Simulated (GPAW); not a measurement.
# Te2Pt (Moncheite): optical spectrum from first principles

Aim: the dielectric function of Te2Pt (Moncheite), and the optical constants that follow from it. The cell comes from an older database entry, whose edges can differ from later determinations, mostly by under a per cent.

Main program and level: GPAW 26.7.0; DFT, PBE, plane-wave PAW (GPAW data sets), scalar-relativistic, RPA, optical limit.

The database entry behind the starting cell differs from later determinations by our own check (about 0.4 % short, ideal inner coordinate), so it need not match the best structure at ambient conditions.

**1. The starting structure**

The structure is trigonal, space group P-3m1 (No. 164). The conventional cell has a = 4.010 Å, b = 4.010 Å, c = 5.201 Å, α = 90.00°, β = 90.00°, γ = 120.00°. Nearest to Pt lie 6 Te at 2.66 Å. Te has 3 Pt at 2.66 Å nearest. Farther neighbours and most contacts between anions are not listed.

As a file:

```cif
data_structure
_symmetry_space_group_name_H-M 'P 1'
_symmetry_Int_Tables_number 1
_cell_length_a 4.0100
_cell_length_b 4.0100
_cell_length_c 5.2010
_cell_angle_alpha 90.000
_cell_angle_beta 90.000
_cell_angle_gamma 120.000
_cell_volume 72.43
loop_
_atom_site_label
_atom_site_type_symbol
_atom_site_fract_x
_atom_site_fract_y
_atom_site_fract_z
_atom_site_occupancy
Pt1 Pt 0.00000 0.00000 0.00000 1
Te2 Te 0.66667 0.33333 0.75000 1
Te3 Te 0.33333 0.66667 0.25000 1
```

**2. Ground state**

First the ground state: is it a metal or has it a gap?

This step: DFT, PBE, plane-wave PAW (GPAW data sets), scalar-relativistic, ground state (GPAW 26.7.0).

File gs.py:

```python
from ase import Atoms
from ase.dft.bandgap import bandgap
from gpaw import GPAW, PW, FermiDirac

atoms = Atoms(['Pt', 'Te', 'Te'],
              cell=[[4.010000000014, 0.000000000000, 0.000000000000],
                    [-2.005000000007, 3.472761869188, 0.000000000000],
                    [0.000000000000, 0.000000000000, 5.201000000000]],
              scaled_positions=[[0.000000000000, 0.000000000000, 0.000000000000],
                                [0.666666666667, 0.333333333333, 0.750000000000],
                                [0.333333333333, 0.666666666667, 0.250000000000]],
              pbc=[True, True, True])
atoms.calc = GPAW(mode=PW(450), xc='PBE', kpts={'size': (7, 7, 5), 'gamma': True},
                  occupations=FermiDirac(0.05), maxiter=150, txt='gs.txt')
print('energy (eV)', atoms.get_potential_energy())
print('Fermi level (eV)', atoms.calc.get_fermi_level())
print('valence electrons', atoms.calc.get_number_of_electrons())
print('gap (eV)', bandgap(atoms.calc, output=None)[0])
print('direct gap (eV)', bandgap(atoms.calc, direct=True, output=None)[0])
atoms.calc.write('gs.gpw')
```

Launch:

```
> OMP_NUM_THREADS=1 python gs.py
```

Numbers of over 12 decimals in the logs are rounded to 6 here.

The log of the run:

```text
__  _  _
 | _ |_)|_||  |
 |__||  | ||/\| - 26.7.0

Versions:
  Python: 3.12.14
  ASE:    3.29.0
  Numpy:  2.5.5
  Scipy:  1.18.1
  Libxc:  7.0.0

Input parameters:
  mode=PW(ecut=450.000000),
  kpts=MonkhorstPack(size=(7, 7, 5), gamma=True),
  maxiter=150,
  occupations=Occupations(name='fermi-dirac', width=0.05, fixmagmom=False),
  xc=XC(name='PBE')

Diagonalizing LCAO Hamiltonian
Converting LCAO to pw mode

             Te

         Te

       Pt

Atoms  # Å, Bohr magnetons
|   | symbol |         x |        y |        z |    initial magnetic moments |
| 0 |     Pt |  0.000000 | 0.000000 | 0.000000 | ( 0.0000,  0.0000,  0.0000) |
| 1 |     Te |  2.005000 | 1.157587 | 3.900750 | ( 0.0000,  0.0000,  0.0000) |
| 2 |     Te | -0.000000 | 2.315175 | 1.300250 | ( 0.0000,  0.0000,  0.0000) |

Unit cell  # Å
| periodic |         x |        y |        z |  lengths |     angles |
|      yes |  4.010000 | 0.000000 | 0.000000 | 4.010000 |  90.000000 |
|      yes | -2.005000 | 3.472762 | 0.000000 | 4.010000 |  90.000000 |
|      yes |  0.000000 | 0.000000 | 5.201000 | 5.201000 | 120.000000 |

Number of symmetries: 12
Symmetry operations  # r_c * U_cc + t_c -> r_c
|    | kind |            matrix            |
|  0 |  σ   |  1, 1, 0,  0,-1, 0,  0, 0, 1 |
|  1 |  S6  |  1, 1, 0, -1, 0, 0,  0, 0,-1 |
|  2 |  E   |  1, 0, 0,  0, 1, 0,  0, 0, 1 |
|  3 |  C2  |  1, 0, 0, -1,-1, 0,  0, 0,-1 |
|  4 |  C2  |  0, 1, 0,  1, 0, 0,  0, 0,-1 |
|  5 |  C3  |  0, 1, 0, -1,-1, 0,  0, 0, 1 |
|  6 |  S6  |  0,-1, 0,  1, 1, 0,  0, 0,-1 |
|  7 |  σ   |  0,-1, 0, -1, 0, 0,  0, 0, 1 |
|  8 |  σ   | -1, 0, 0,  1, 1, 0,  0, 0, 1 |
|  9 |  i   | -1, 0, 0,  0,-1, 0,  0, 0,-1 |
| 10 |  C3  | -1,-1, 0,  1, 0, 0,  0, 0, 1 |
| 11 |  C2  | -1,-1, 0,  0, 1, 0,  0, 0,-1 |

BZ-sampling:
  Number of BZ points: 245
  Number of IBZ points: 32

  Monkhorst-Pack size: [7, 7, 5]
  Monkhorst-Pack shift: [0, 0, 0]

K-points  # in reciprocal-cell coordinates
|     |                                coordinates |     weight |
|   0 | (  0.00000000,   0.00000000,   0.00000000) | 0.00408163 |
|   1 | (  0.00000000,   0.00000000,   0.20000000) | 0.00816327 |
|   2 | (  0.00000000,   0.00000000,   0.40000000) | 0.00816327 |
|   3 | (  0.14285714,   0.00000000,  -0.40000000) | 0.02448980 |
|   4 | (  0.14285714,   0.00000000,  -0.20000000) | 0.02448980 |
|   5 | (  0.14285714,   0.00000000,   0.00000000) | 0.02448980 |
|   6 | (  0.14285714,   0.00000000,   0.20000000) | 0.02448980 |
|   7 | (  0.14285714,   0.00000000,   0.40000000) | 0.02448980 |
|   8 | (  0.28571429,  -0.14285714,   0.00000000) | 0.02448980 |
|   9 | (  0.28571429,  -0.14285714,   0.20000000) | 0.04897959 |
| ... |                                            |            |
|  31 | (  0.42857143,   0.42857143,   0.40000000) | 0.04897959 |

Plane wave coefficients: 1580
Cutoff: 450.000000 eV

Spin-components: 1 (collinear spins)
Bands:           20
Projectors:      16
Spin-degeneracy: 2
Datatype:        complex128

Parallelization:
  kpt:    1
  domain: 1
  band:   1

Density:
  Valence electrons: 28.0
  Components: 1
  Grid points: [20 20 27]
  Charge: 0.0  # |e|

Potential:
  Grid points: [20 20 27]

species:
  Pt:
    name:    Platinum
    id:
    Z:       78.0
    valence: 16
    core:    62
    charge:  0.0  # [|e|]
    compensation charges:
      type: gauss
      rc: 0.41  # [Å]
      lmax: 2
    cutoffs:
      filter: 2.26  # [Å]
      core: 2.26  # [Å]
    projectors
    | kind |    occ | energy [eV] | rcut [Å] |
    |   6s |  1.000 |      -5.628 |    1.307 |
    |   5p |  6.000 |     -56.051 |    1.371 |
    |   6p |  0.000 |      -0.845 |    1.371 |
    |   5d |  9.000 |      -6.153 |    1.307 |
    |    s |        |      21.583 |    1.307 |
    |    d |        |      21.058 |    1.307 |

    Using partial waves for Pt as LCAO basis

  Te:
    name:    Tellurium
    id:
    Z:       52.0
    valence: 6
    core:    46
    charge:  0.0  # [|e|]
    compensation charges:
      type: gauss
      rc: 0.36  # [Å]
      lmax: 2
    cutoffs:
      filter: 2.09  # [Å]
      core: 3.17  # [Å]
    projectors
    | kind |    occ | energy [eV] | rcut [Å] |
    |   5s |  2.000 |     -15.089 |    1.180 |
    |   5p |  4.000 |      -5.955 |    1.196 |
    |    s |        |      12.123 |    1.180 |
    |    p |        |      21.256 |    1.196 |
    |    d |        |       0.000 |    1.238 |

    Using partial waves for Te as LCAO basis

Reference energy: -869956.729635  # eV

eigensolver:
  PPCG
  Converge bands: occupied
  niter=2

density mixing:
  MSR1-Mixer
  Pratt-step length: 0.05
  Maximum mixing coefficient: 0.75
  Old densities: 10
  SVD Regularization: 0.005
  Good broyden scale: 1.0
  Trust region scale: 1.0
  Backstep threshold: 4.0
  History deletion threshold: 6.0
  Fourier metric: weight=20.0, sigma=0.015

occupation numbers:
  Fermi-Dirac:
    width: 0.0500  # eV

poisson solver:
  ecut: 3600.000000  # eV

xc functional:
  name: PBE with 2 nearest neighbor stencil

convergence criteria:
- Maximum [total energy] change in last 3 cyles: 0.0005 eV / valence electron
- Maximum integral of absolute [dens]ity change: 0.0001 electrons / valence electron
- Maximum integral of absolute [eigenst]ate change: 4e-08 eV^2 / valence electron
maximum number of iterations: 150

SCF iterations
|iter     |      energy | eigst |  dens |
|iter:   1||  -14.380351 | +0.28 |       |
|iter:   2||  -14.236965 | -1.73 | -1.16 |
|iter:   3||  -13.923756 | -1.85 | -1.21 |
|iter:   4||  -13.899221 | -3.05 | -1.59 |
|iter:   5||  -13.893947 | -3.23 | -1.97 |
|iter:   6||  -13.893899c| -4.22 | -2.59 |
|iter:   7||  -13.893998c| -4.92 | -3.08 |
|iter:   8||  -13.893999c| -6.21 | -3.77 |
|iter:   9||  -13.893998c| -7.50c| -4.48c|

Converged in 9 steps
SCF loop duration: 11.390 s (1.266 s/step)
Energy contributions relative to reference atoms: (reference = -869956.729635)

Energy contributions:
  Kinetic:          17.131055
  Coulomb:         -16.596998
  Zero:             -0.348506
  External:          0.000000
  Xc:              -14.072641
  Entropy:          -0.013818
  Spinorbit:         0.000000
  ----------------------------
  Free energy:     -13.900907
  Extrapolated:    -13.893998

dipole moment: (-6.887064, -11.928745, -17.865147)  # |e|*Ang

Fermi level: 8.956
Eigenvalues  # (at kpt = [0.000, 0.000, 0.000])
| band index |      eig [eV] | occ [0-2] |
|          0 |       -44.782 |     2.000 |
|        ... |               |           |
|          5 |         2.033 |     2.000 |
|          6 |         2.846 |     2.000 |
|          7 |         2.846 |     2.000 |
|          8 |         4.903 |     2.000 |
|          9 |         4.903 |     2.000 |
|         10 |         6.194 |     2.000 |
|         11 |         8.358 |     2.000 |
|         12 |         8.358 |     2.000 |
|         13 |        10.095 |     0.000 |
|         14 |        10.095 |     0.000 |
|         15 |        10.287 |     0.000 |
|         16 |        11.668 |     0.000 |
|         17 |        13.371 |     0.000 |
|         18 |        14.826 |     0.000 |
|         19 |        14.826 |     0.000 |

No gap
No difference between direct/indirect transitions

--- standard output ---
energy (eV) -13.893998
Fermi level (eV) 8.956270
valence electrons 28.0
gap (eV) 0.0
direct gap (eV) 0.0
```

Run time: 13 s. Hardware: 1 thread of Arm Neoverse V2, shared host; peak memory 0.16 GiB.

This step gave:

| Property | Result |
| --- | --- |
| energy | -13.89 eV |
| Fermi energy | 8.956 eV |
| electrons | 28 |

There are states at the Fermi level within the smearing, so the occupations stay smeared and the carriers get a Drude term.

**3. Bands for the response**

At the fixed density, many empty bands are solved on the mesh of the response, since the spectrum sums over them.

This step: DFT, PBE, plane-wave PAW (GPAW data sets), scalar-relativistic, bands at fixed density (GPAW 26.7.0).

File nscf.py:

```python
from ase.dft.bandgap import bandgap
from gpaw import GPAW, FermiDirac

calc = GPAW('gs.gpw').fixed_density(kpts={'size': (12, 12, 8), 'gamma': True}, nbands=56, convergence={'bands': 50},
                                    occupations=FermiDirac(0.05), txt='nscf.txt')
print('gap (eV)', bandgap(calc, output=None)[0])
print('direct gap (eV)', bandgap(calc, direct=True, output=None)[0])
print('top band over the Fermi level (eV)', min(calc.get_eigenvalues(kpt=k)[49] for k in range(len(calc.get_ibz_k_points()))) - calc.get_fermi_level())
calc.write('full.gpw', mode='all')
```

Launch:

```
> OMP_NUM_THREADS=1 python nscf.py
```

The log of the run:

```text
Diagonalizing LCAO Hamiltonian
Converting LCAO to pw mode
convergence criteria:
- Maximum integral of absolute [eigenst]ate change: 4e-08 eV^2 / valence electron
maximum number of iterations: 150

SCF iterations
|iter     |      energy | eigst |  dens |
|iter:   1||             | +3.52 |       |
|iter:   2||             | +2.25 |       |
|iter:   3||             | +1.24 |       |
|iter:   4||             | +0.12 |       |
|iter:   5||             | -0.74 |       |
|iter:   6||             | -1.59 |       |
|iter:   7||             | -2.24 |       |
|iter:   8||             | -2.99 |       |
|iter:   9||             | -3.58 |       |
|iter:  10||             | -4.24 |       |
|iter:  11||             | -4.78 |       |
|iter:  12||             | -5.35 |       |
|iter:  13||             | -5.86 |       |
|iter:  14||             | -6.38 |       |
|iter:  15||             | -6.85 |       |
|iter:  16||             | -7.16 |       |
|iter:  17||             | -7.42c|       |
SCF steps: 17
  __  _  _
 | _ |_)|_||  |
 |__||  | ||/\| - 26.7.0

Versions:
  Python: 3.12.14
  ASE:    3.29.0
  Numpy:  2.5.5
  Scipy:  1.18.1
  Libxc:  7.0.0

Input parameters:
  mode=PW(ecut=450.000000),
  convergence={'bands': 50},
  gpts=array([20, 20, 27]),
  kpts=MonkhorstPack(size=(12, 12, 8), gamma=True),
  maxiter=150,
  nbands=56,
  occupations=Occupations(name='fermi-dirac', width=0.05, fixmagmom=False),
  parallel={},
  xc=XC(name='PBE')

--- standard output ---
gap (eV) 0.0
direct gap (eV) 0.0
top band over the Fermi level (eV) 26.263254
```

Elapsed: 3.7 min, on 1 thread; peak memory 0.38 GiB.

**4. Dielectric function, RPA**

Local fields let the induced charge screen the field inside the cell, which as a rule lowers ε, most along directions where the density is uneven.

This step: DFT, PBE, plane-wave PAW (GPAW data sets), scalar-relativistic, RPA, optical limit (GPAW 26.7.0).

File df.py:

```python
from gpaw.response.df import DielectricFunction

df = DielectricFunction('full.gpw', frequencies={'type': 'nonlinear', 'domega0': 0.03, 'omega2': 8},
                        ecut=50,
                        eta=0.1,
                        nbands=50,
                        rate=0.1,
                        txt='df.txt')
for direction in ['x', 'z']:
    df.get_dielectric_function(xc='RPA', direction=direction, filename=f'df_{direction}.csv')
```

Launch:

```
> OMP_NUM_THREADS=1 python df.py
```

The log of the run:

```text
Using integrator: PointIntegrator
NonLinearFrequencyDescriptor(from 0.000 to 85.358 eV, 526 points)
Nonperiodic BCs:  [False False False]
Using integrator: PointIntegrator
NonLinearFrequencyDescriptor(from 0.000 to 85.358 eV, 526 points)
Nonperiodic BCs:  [False False False]
Using integrator: PointIntegrator

Calculating chi0 body with:
    Ground state adapter containing:
    Number of spins: 1
    Number of kpoints: 1152
    Number of irreducible kpoints: 131
    Number of completely occupied states: 11
    Number of partially occupied states: 16

    Linear response parametrization:
    q_c: [0.0, 0.0, 0.0]
    Number of frequency points: 526
    Planewave cutoff: 50.0
    Number of bands: 50
    Number of planewaves: 59
    Broadening (eta): 0.1

Integrating chi0 body.

Symmetries of q_c:
    Direct symmetries (Uq -> q): 12
    Indirect symmetries (TUq -> q): 0
In total 12 allowed symmetries.

131 groups of equivalent kpoints. 88.628472% reduction.

Integral kind: spectral function

Calculating chi0 optical extensions with:
    Ground state adapter containing:
    Number of spins: 1
    Number of kpoints: 1152
    Number of irreducible kpoints: 131
    Number of completely occupied states: 11
    Number of partially occupied states: 16

    Linear response parametrization:
    Number of frequency points: 526
    Planewave cutoff: 50.0
    Number of bands: 50
    Number of planewaves: 59
    Broadening (eta): 0.1
Integrating chi0 head and wings.

Symmetries of q_c:
    Direct symmetries (Uq -> q): 12
    Indirect symmetries (TUq -> q): 0
In total 12 allowed symmetries.

131 groups of equivalent kpoints. 88.628472% reduction.

Integral kind: spectral function wings

Calculating drude chi0 with:
    Number of frequency points:526
    Plasma frequency decay rate: 0.1 eV

    Ground state adapter containing:
    Number of spins: 1
    Number of kpoints: 1152
    Number of irreducible kpoints: 131
    Number of completely occupied states: 11
    Number of partially occupied states: 16

Symmetries of q_c:
    Direct symmetries (Uq -> q): 12
    Indirect symmetries (TUq -> q): 0
In total 12 allowed symmetries.

131 groups of equivalent kpoints. 88.628472% reduction.

Integral kind: intraband
Plasma frequency:
[[4.05-0.j 0.  +0.j 0.  +0.j]
 [0.  +0.j 4.05-0.j 0.  +0.j]
 [0.  +0.j 0.  -0.j 3.64-0.j]]
```

The job ended after 33 s (1 thread; peak memory 0.32 GiB).

This step gave:

```
centre of weight of the strongest loss peak in the window : 20.84 eV
```

(Part 1 of 2 ends here.)

[Machine, clock and banner lines and Python warnings are left out of the logs.]

[Logs are printed without paths, hosts, clocks, repeated set-up lines and the standing remarks that a program may print on its own settings, such as how far it seeks lower states.]

[Hosts, paths, dates, database ids (printed as entryN), source tags and the programs' standing remarks are cut or masked in the printed files.]
